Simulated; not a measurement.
**KBaLaWO6 (F-43m): band gap by G0W0 on PBE**

How far does one-shot GW move the PBE gap of KBaLaWO6 (F-43m)?

Program: an electronic-structure code. Level of theory: PBE, then G0W0 on it, plane waves, PAW. Results are calculated unless marked as measured.

### 1. Set-up

Symmetry: F-43m, No. 216, cubic system. The conventional cell has a = 8.689 Å, b = 8.689 Å, c = 8.689 Å, α = 90.00°, β = 90.00°, γ = 90.00°. K has 12 O at 3.08 Å nearest. Nearest to Ba lie 12 O at 3.08 Å. La has 6 O at 2.39 Å nearest. Nearest to W lie 6 O at 1.96 Å. O has 1 W at 1.96 Å and 1 La at 2.39 Å and 2 K at 3.08 Å and 2 Ba at 3.08 Å nearest. Farther neighbours and most contacts between anions are not listed.

The cell and positions are those that the Materials Project relaxed with its own functionals (PBE, PBE+U or r2SCAN), kept fixed. At the settings of the band run the largest force is still 0.50 eV/Å. Spin-orbit coupling is left out unless a step names it.

### 2. The PBE band structure

The cheap functional maps the bands first; the places of the edges decide which points the dearer methods must see.

This step: DFT, PBE, plane waves, PAW; PAW set soft_1.

The input, input.yaml:

```yaml
crystal:
  lattice:
    - [0.0, 4.34454689, 4.34454689]
    - [4.34454689, 0.0, 4.34454689]
    - [4.34454689, 4.34454689, 0.0]
  atoms:
    - { symbol: K, position: [0.25, 0.25, 0.25] }
    - { symbol: Ba, position: [0.75, 0.75, 0.75] }
    - { symbol: La, position: [0.0, 0.0, 0.0] }
    - { symbol: W, position: [0.5, 0.5, 0.5] }
    - { symbol: O, position: [0.72548586, 0.27451414, 0.27451414] }
    - { symbol: O, position: [0.27451414, 0.72548586, 0.72548586] }
    - { symbol: O, position: [0.72548586, 0.72548586, 0.27451414] }
    - { symbol: O, position: [0.27451414, 0.27451414, 0.72548586] }
    - { symbol: O, position: [0.27451414, 0.72548586, 0.27451414] }
    - { symbol: O, position: [0.72548586, 0.27451414, 0.72548586] }
kpoints:
  mp_grid: { grid: [6, 6, 6] }
  band_path:
    path:
      - [[0.0, 0.0, 0.0], [-0.5, -0.5, 0.0], [-0.375, -0.375, 0.25]]
      - [[-0.375, 0.0, 0.375], [0.0, 0.0, 0.0], [0.0, 0.0, 0.5], [-0.5, -0.25, 0.25], [-0.5, -0.5, 0.0]]
    npoints: 10
hamiltonian:
  xc: pbe
  pseudopotentials: { kind: paw, paw: { folder: soft_1 } }
scf:
  occupations: { method: fermi_dirac, width: 0.02 }
  n_extra_bands: 7
output:
  eigenvalues: true
  forces: true
  stress: true
  write_density: true
  write_potential: true
  elf: true
  volumetric_format: npy
```

Command:

```
dft run input.yaml --threads 2 --pin off --max-ram 92160MiB --backend cuda --events-out ev --progress --plain --runs-dir out --devices 1 --max-vram 13GiB
```

Numbers of over 12 decimals in the logs are rounded to 6 here.

The log of the run:

```text
scf.n_extra_bands = 7 over 40 filled bands (N_el = 80.0): the run solves 47 bands
GPUs: using 1 of 1 available (devices: 1).
Engine: dft, x86_64-unknown-linux-gnu
Pseudopotentials: kind: paw
Pseudopotential: K, paw, valence charge 9, recommended cutoff 420 eV (normal), soft_1/K.paw
Pseudopotential: Ba, paw, valence charge 10, recommended cutoff 420 eV (normal), soft_1/Ba.paw
Pseudopotential: La, paw, valence charge 11, recommended cutoff 420 eV (normal), soft_1/La.paw
Pseudopotential: W, paw, valence charge 14, recommended cutoff 420 eV (normal), soft_1/W.paw
Pseudopotential: O, paw, valence charge 6, recommended cutoff 420 eV (normal), soft_1/O.paw
Functional definition: PBE
  parameter kappa = 0.804
  parameter beta = 0.066725
  exchange = pbe_x(kappa = kappa, mu = beta*pi^2/3)
  correlation = pbe_c(beta = beta)
device memory: the entry about to start is reckoned to put 3.2 GiB on a device that reports 27.0 GiB free (of which the cap on the GPU budget leaves the run 13.0 GiB)
GPU FFT provider: cuFFT
GPU libraries: cuBLAS 13.8.2, cuFFT 12.4.0, cuSOLVER 12.3.4
Crystal: 10 atoms, lattice volume = 164.007 Å³
Basis set: ecut = 420 eV, 3143 PW (Γ), exchange–correlation on 90×90×90 points (8 copies of the dense FFT grid, shifted against one another)
Bands: 47, of which v1, the nominal top of the filled ones, is band 40 counted from 1 (39 counted from 0)
Symmetry: 24 space group operations
Space group: F-43m (ITA 216), of the structure as read, at distance tolerance 5.5e-5 Å
k-points: 16 of 216 (time reversal used)
Non-local potential: K, projectors of the file, l = 0: 3, l = 1: 2, l = 2: 2
Non-local potential: Ba, projectors of the file, l = 0: 3, l = 1: 2, l = 2: 2, l = 3: 2
Non-local potential: La, projectors of the file, l = 0: 3, l = 1: 2, l = 2: 2, l = 3: 3
Non-local potential: W, projectors of the file, l = 0: 3, l = 1: 2, l = 2: 2, l = 3: 1
Non-local potential: O, projectors of the file, l = 0: 2, l = 1: 2, l = 2: 1
PAW form: soft (Blöchl's): semilocal exchange-correlation on the pseudo side does not see the compensation charge
PAW one-centre angular grid: K, 110 points (default); XC on 64 Gauss nodes
PAW one-centre angular grid: Ba, 194 points (default); XC on 64 Gauss nodes
PAW one-centre angular grid: La, 590 points (default); XC on 64 Gauss nodes
PAW one-centre angular grid: W, 590 points (default); XC on 64 Gauss nodes
PAW one-centre angular grid: O, 110 points (default); XC on 64 Gauss nodes
Initial density: superposition of atomic densities (chi_scale 0.1, normalization cell, long waves kept (reshape's long-wave potential 0.02 eV rms))
Initial wavefunctions: pseudopotential atomic-orbital guess
GPU buffer pool allocated for 91125 grid points (all kernels)
GPU transforms: local potential and band sums: pruned to the plane-wave sphere, on 45×45×45
Functional: x = pbe(κ = 0.804, μ = 0.219515), c = pbe(β = 0.066725)
SCF iter   1: F=—  HF=-27549.771469 eV  |F-HF|=—  |Δ(HF+E_count)|=         —  Δρ=9.87e-2  dr2=5.23e1  ethr=3.10e-3  ⟨swp⟩=9.1  Hψ=2941  notcnv=0
preconditioner: auto → Resta (q_TF=auto, 2.421 Å⁻¹)  ε∞=7.1  [insulator: Δε(μ)=1.178 eV  Ē_g=9.509 eV  σ=0.020 eV  W_gap=1.00  n_scr=50 (ndim 8)  ℏωp=23.6 eV  f_vac=0.000  D(μ)=0.00/eV (n_scr^D=0)  ε∞_Penn≈7.1]
SCF iter   2: F=—  HF=-27542.042505 eV  |F-HF|=—  |Δ(HF+E_count)|=    7.73e0  Δρ=5.17e-2  dr2=1.09e1  ethr=3.10e-3  ⟨swp⟩=3.9  Hψ=1935  notcnv=0  defer=45
SCF iter   3: F=—  HF=-27540.529378 eV  |F-HF|=—  |Δ(HF+E_count)|=    1.51e0  Δρ=2.33e-2  dr2=1.29e0  ethr=3.10e-3  ⟨swp⟩=7.5  Hψ=2989  notcnv=0  defer=34
SCF iter   4: F=—  HF=-27540.182742 eV  |F-HF|=—  |Δ(HF+E_count)|=   3.47e-1  Δρ=6.75e-3  dr2=1.45e-1  ethr=1.62e-3  ⟨swp⟩=7.1  Hψ=2278  notcnv=0  defer=46
SCF iter   5: F=—  HF=-27540.168036 eV  |F-HF|=—  |Δ(HF+E_count)|=   1.47e-2  Δρ=4.05e-3  dr2=3.70e-2  ethr=1.81e-4  ⟨swp⟩=3.9  Hψ=1505  notcnv=0  defer=47
SCF iter   6: F=—  HF=-27540.161180 eV  |F-HF|=—  |Δ(HF+E_count)|=   6.86e-3  Δρ=1.73e-3  dr2=4.92e-3  ethr=4.62e-5  ⟨swp⟩=6.4  Hψ=1562  notcnv=0  defer=50
SCF iter   7: F=—  HF=-27540.160186 eV  |F-HF|=—  |Δ(HF+E_count)|=   9.94e-4  Δρ=3.38e-4  dr2=3.22e-4  ethr=6.15e-6  ⟨swp⟩=2.4  Hψ=1106  notcnv=0  defer=47
SCF iter   8: F=—  HF=-27540.160159 eV  |F-HF|=—  |Δ(HF+E_count)|=   2.67e-5  Δρ=7.22e-5  dr2=2.24e-5  ethr=4.02e-7  ⟨swp⟩=2.0  Hψ=1144  notcnv=0  defer=47
SCF iter   9: F=—  HF=-27540.160316 eV  |F-HF|=—  |Δ(HF+E_count)|=   1.57e-4  Δρ=1.51e-5  dr2=1.31e-6  ethr=2.80e-8  ⟨swp⟩=2.0  Hψ=1283  notcnv=0  defer=48
SCF iter  10: F=-27540.160316 eV  HF=-27540.160316 eV  |F-HF|=3.91e-8  |Δ(HF+E_count)|=   3.91e-7  Δρ=4.55e-6  dr2=9.83e-8  ethr=1.25e-10  ⟨swp⟩=22.5  Hψ=7374  notcnv=0
SCF 1 converged in 10 iterations: F = -27540.160316 eV  dr2 = 9.83e-8
  greatest PAW one-centre occupation: 1.000 electrons in one spin orbital (limit 2), on the W atom at site 3 (counted from 0), in its partial waves of l = 0
device memory: the entry about to start is reckoned to put 2.5 GiB on a device that reports 33.9 GiB free (of which the cap on the GPU budget leaves the run 13.0 GiB)
NSCF: frozen V_eff on 62 k-points
SCF converged after 10 iterations
Free energy (F): -27540.160316 eV
Harris-Foulkes:  -27540.160316 eV  (|F-HF|=3.91e-8)
Internal energy: -27540.160316 eV  (E = F + TS)
E sigma→0 (E₀):  -27540.160316 eV
Fermi energy:    9.051837 eV
--- Per-component energies (eV) ---
  E_band       = -406.318613
  E_kinetic    = 2023.054314
  E_local      = -4629.505487  (includes V_loc(G=0)·N_el)
  E_nonlocal   = 480.678331
  E_hartree    = 1750.236516
  E_xc         = -1173.972038
  E_vxc        = -1217.855253  (∫ρ·V_xc dr)
  E_paw        = -20945.478246  (= ΣΔE_a)
  E_vpaw       = -563.174666  (= ΣTr[D̂ρ^β])
  E_aug_tail   = 0.004689  (compensation charges beyond the density's cutoff)
  E_ewald      = -5045.178396
  E_smearing   = -0.000000  (= −TS)
  E_closure    = 0.000000  (closes the sum)
  Σ components = -27540.160316   (vs F -27540.160316, Δ=0.00e0)
--- Forces (eV/Å), atoms counted from 1 ---
  atom   1  K      0.00000000    -0.00000000     0.00000000
  atom   2  Ba    -0.00000000     0.00000000    -0.00000000
  atom   3  La     0.00000000     0.00000000     0.00000000
  atom   4  W      0.00000000    -0.00000000     0.00000000
  atom   5  O      0.49715659    -0.00000000     0.00000000
  atom   6  O     -0.49715659     0.00000000     0.00000000
  atom   7  O     -0.00000000     0.00000000    -0.49715659
  atom   8  O      0.00000000    -0.00000000     0.49715659
  atom   9  O      0.00000000     0.49715659    -0.00000000
  atom  10  O     -0.00000000    -0.49715659     0.00000000
  max |Σ_I F_I| component: 1.67e-16 eV/Å
--- Stress (GPa, compression-positive) ---
       -2.451422      -0.000000      -0.000000
       -0.000000      -2.451422       0.000000
       -0.000000       0.000000      -2.451422
  P = ⅓ Tr σ = -2.4514 GPa (-24.514 kbar)
--- Band table (eV; the first three rows and the last of 16) ---
  k-point 0: bands = [... 36 lower, 7.2458, 7.7948, 7.7948, 7.7948, 10.4367, 10.4367, 10.4367, 12.8194, ... 3 higher]
  k-point 1: bands = [... 36 lower, 7.0772, 7.7111, 7.7111, 7.7373, 10.5824, 10.6268, 10.6268, 12.9652, ... 3 higher]
  k-point 2: bands = [... 36 lower, 6.9625, 7.5335, 7.5335, 7.6002, 10.9260, 10.9799, 10.9799, 12.9339, ... 3 higher]
  k-point 15: bands = [... 36 lower, 7.0570, 7.2410, 7.3528, 7.6616, 10.6718, 11.3332, 11.6316, 12.9621, ... 3 higher]
```

The job ended after 13 s (1 × NVIDIA H100 80GB HBM3 (shared by 6 runs) with 2 threads of AMD EPYC 7R13 (Zen 3), shared host; peak memory 1 GiB).

Numbers from this step:

```
pressure             : -2.451 GPa
filled bands         : 40
gap                  : 2.495 eV
valence top at       : Γ
conduction bottom at : X
least direct gap     : 2.526 eV
```

The gap is indirect, with the least direct gap 0.03 eV higher.

The electronic bands at the labelled points (eV, zero at the top of the highest nominally filled band):

```
    point  band 37  band 38  band 39  band 40  band 41  band 42  band 43  band 44
        Γ    -0.55     0.00     0.00     0.00     2.64     2.64     2.64     5.02
  halfway    -0.61    -0.29    -0.29    -0.02     2.56     3.32     3.32     5.16
        X    -0.57    -0.49    -0.49    -0.03     2.50     3.84     3.84     5.12
  halfway    -0.61    -0.59    -0.54    -0.06     2.61     3.79     3.80     5.14
        U    -0.83    -0.70    -0.46    -0.14     2.90     3.65     3.69     5.16
jump to K    -0.83    -0.70    -0.46    -0.14     2.90     3.65     3.69     5.16
  halfway    -0.64    -0.29    -0.19    -0.17     2.99     3.09     3.25     5.17
        Γ    -0.55     0.00     0.00     0.00     2.64     2.64     2.64     5.02
  halfway    -0.84    -0.17    -0.17    -0.12     2.95     3.01     3.01     5.15
        L    -0.75    -0.36    -0.36    -0.29     3.33     3.36     3.36     5.14
  halfway    -0.85    -0.56    -0.37    -0.28     3.26     3.30     3.59     5.17
        W    -0.67    -0.59    -0.33    -0.23     3.20     3.24     3.84     5.18
  halfway    -0.81    -0.53    -0.50    -0.09     2.72     3.66     3.84     5.15
        X    -0.57    -0.49    -0.49    -0.03     2.50     3.84     3.84     5.12
```

Valence density in the ac plane of the conventional cell at fractional y = 0.000, with atoms of La and W and O within 0.2 Å of it. It is the smooth field of the valence electrons, not physical close to the nuclei.

Ten even steps from '0' (0.0 e/Å³) to '9' (7.6 e/Å³), each cell a mean:
```
221003762137751147510012
210001210013420012100011
100000000001100000000000
000000000002210000000000
110000000016730000000001
630000000027940000000015
940000000013410000000027
520000000000000000000014
100000000000000000000001
210000000001110000000001
631024310012221001431025
762159610122221004972147
751147510012221003762137
420012100011210001210013
100000000000100000000001
210000000000000000000002
730000000001110000000016
940000000015630000000027
410000000027940000000013
000000000014520000000000
000000000001100000000000
110000000001210000000001
221001431025631024310012
221004972147762159610122
```
Columns run along a (8.7 Å), rows up along c (8.7 Å), edges of the conventional cell, whose origin can differ from the input's. Atoms in or near the plane, at fractional coordinates: La at (0.00, 0.00), La at (0.50, 0.50), W at (0.50, 0.00), W at (0.00, 0.50), O at (0.27, 0.00), O at (0.77, 0.50), O at (0.73, 0.00), O at (0.23, 0.50), O at (0.00, 0.27), O at (0.50, 0.77), O at (0.50, 0.23), O at (0.00, 0.73).

Electrostatic potential energy in the ac plane of the conventional cell at fractional y = 0.000, with atoms of La and W and O within 0.2 Å of it. With pseudopotentials it is smooth inside the atoms' cores, unlike the true potential.

Values in eV, 13 rows by 16 columns, each cell a mean:
```
-22 -19   5  -2 -22  -7  -9 -34 -36 -19  -1 -20 -10   7 -11 -25
 -5   3  10  12  13  12   8  -4  -8   5  12  13  13  11   6  -3
 -6   9  12  12  12  13  10 -23 -30   2  13  13  12  12  12  -2
-32   1  13  12  12  13  11 -10 -16   7  13  12  12  13   9 -25
 -9   7  12  13  13  11   8   3   2   7  11  13  13  13  10  -4
-31 -12   4  -9  -1   9  -6 -25 -25 -14   6   4 -10   1  -4 -28
-38 -25  -9 -33 -22   5 -16 -19 -11 -24   3 -11 -34 -17 -15 -38
-23  -5   8   1   6  10  -2 -20 -22  -8   8   9   0   7   1 -19
-15   7  13  13  13  12  10   6   5   9  11  13  13  13  11  -9
-31   1  13  12  12  13  10 -19 -26   4  13  12  12  13  10 -24
  1  10  12  12  13  13  10 -17 -23   5  13  13  12  12  11   4
-14  -2   9  12   9  11   5 -10 -13   1  10   9  11  10   3 -11
-16 -23   3  -8 -30 -14 -13 -37 -38 -23  -6 -29 -18   6 -14 -22
```
Columns run along a (8.7 Å; values clipped at the 3rd and 97th percentile), rows up along c (8.7 Å), edges of the conventional cell, whose origin can differ from the input's. Atoms in or near the plane, at fractional coordinates: La at (0.00, 0.00), La at (0.50, 0.50), W at (0.50, 0.00), W at (0.00, 0.50), O at (0.27, 0.00), O at (0.77, 0.50), O at (0.73, 0.00), O at (0.23, 0.50), O at (0.00, 0.27), O at (0.50, 0.77), O at (0.50, 0.23), O at (0.00, 0.73).

(Part 1 of 2 ends here.)

[Paths, hosts, dates, memory and timing lines, banners, echoed tables and standing remarks are left out of the program output.]

[Logs are printed without paths, hosts, clocks, repeated set-up lines and the standing remarks that a program may print on its own settings, such as how far it seeks lower states.]

[Runs of the session that timed out or met a known fault of the program may be left out.]

[Cells called generated may have been cut or substituted from an entry of the Crystallography Open Database or the Materials Project.]

[Hosts, paths, dates, database ids (printed as entryN), source tags and the programs' standing remarks are cut or masked in the printed files.]
